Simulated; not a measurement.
## Ir (Fm-3m, 1 atom in the cell): heat capacity C_V against temperature, fitted and tested on a withheld row

The database entry behind the starting cell differs from later determinations by our own check (0.1 to 0.3 % short, probably kX units), so it need not match the best structure at ambient conditions.

System: Ir (Fm-3m, 1 atom in the cell), 1 Ir in the cell. Cell as run: a = 2.736, b = 2.736, c = 2.736 Å, angles 60.0, 60.0, 60.0°, 1 atoms. From the study “Lattice dynamics of Ir (Fm-3m, 1 atom in the cell)”.

Method: DFT PBE, scalar-relativistic, plane waves, PAW. Settings shared by all rows: cutoff 420 eV, 20×20×20 k-mesh, 4×4×4 q-mesh, Methfessel-Paxton occupations, smearing width 0.2 eV. Spin-orbit coupling is left out, which can matter for the heavy elements here. These are harmonic frequencies at zero temperature: anharmonic shifts, linewidths and thermal expansion are left out.

Harmonic thermodynamic functions per atom, from the density of states. Interpolated from a 4×4×4 q mesh.

Results; the value marked ? is withheld:

```csv
temperature (K),heat capacity C_V (J/mol-atom/K)
0,0.00
50,7.79
100,17.73
200,22.80
300,23.96
400,?
500,24.58
600,24.69
700,24.76
800,24.80
900,24.83
1000,24.85
```

**Question.** What heat capacity C_V should the row at temperature = 400 K hold? Fit a suitable law to the other rows.

**Law.** At high temperature the harmonic heat capacity approaches 3R as C_V = 3R (1 − Θ²/20T² + b/T⁴), a parabola in 1/T², with Θ the second-moment Debye temperature. Only rows above 0.85 × 3R are used. In symbols, C_V = c0 + c1 w + c2 w², w = 10⁴/T², with heat capacity C_V in J/mol-atom/K.

**Fit.** Least squares on 8 rows gives c0 = 24.9411, c1 = -9.0538 and c2 = 1.9599.

| temperature (K) | w | computed | fit | computed − fit |
| --- | --- | --- | --- | --- |
| 200 | 0.25 | 22.80 | 22.800 | 0.000 |
| 300 | 0.11111 | 23.96 | 23.959 | 0.001 |
| 500 | 0.04 | 24.58 | 24.582 | -0.002 |
| 600 | 0.027778 | 24.69 | 24.691 | -0.001 |
| 700 | 0.020408 | 24.76 | 24.757 | 0.003 |
| 800 | 0.015625 | 24.80 | 24.800 | 0.000 |
| 900 | 0.012346 | 24.83 | 24.830 | 0.000 |
| 1000 | 0.01 | 24.85 | 24.851 | -0.001 |

The intercept, 24.94, stands against 3R = 24.94 J/(mol K). From the linear term, Θ = √(−20 × 10⁴ c1 / c0) = 269 K.

**Prediction.** At temperature = 400 K, w = 0.0625, so the law predicts 24.383 J/mol-atom/K. The computed value is 24.38 J/mol-atom/K, within one unit of its last digit of the prediction. The row lies between fitted rows, so this is an interpolation. The miss is of the size of the rounding of the printed values.

Run time: 2.1 min on 4 threads of Arm Neoverse V2, shared host (DFPT phonons, PBE, Ir, 1 atom, k-mesh 20×20×20, cutoff 420 eV, q-mesh 4×4×4).

[Logs are printed without paths, hosts, clocks, repeated set-up lines and the standing remarks that a program may print on its own settings, such as how far it seeks lower states.]

[Hosts, paths, dates, database ids (printed as entryN), source tags and the programs' standing remarks are cut or masked in the printed files.]
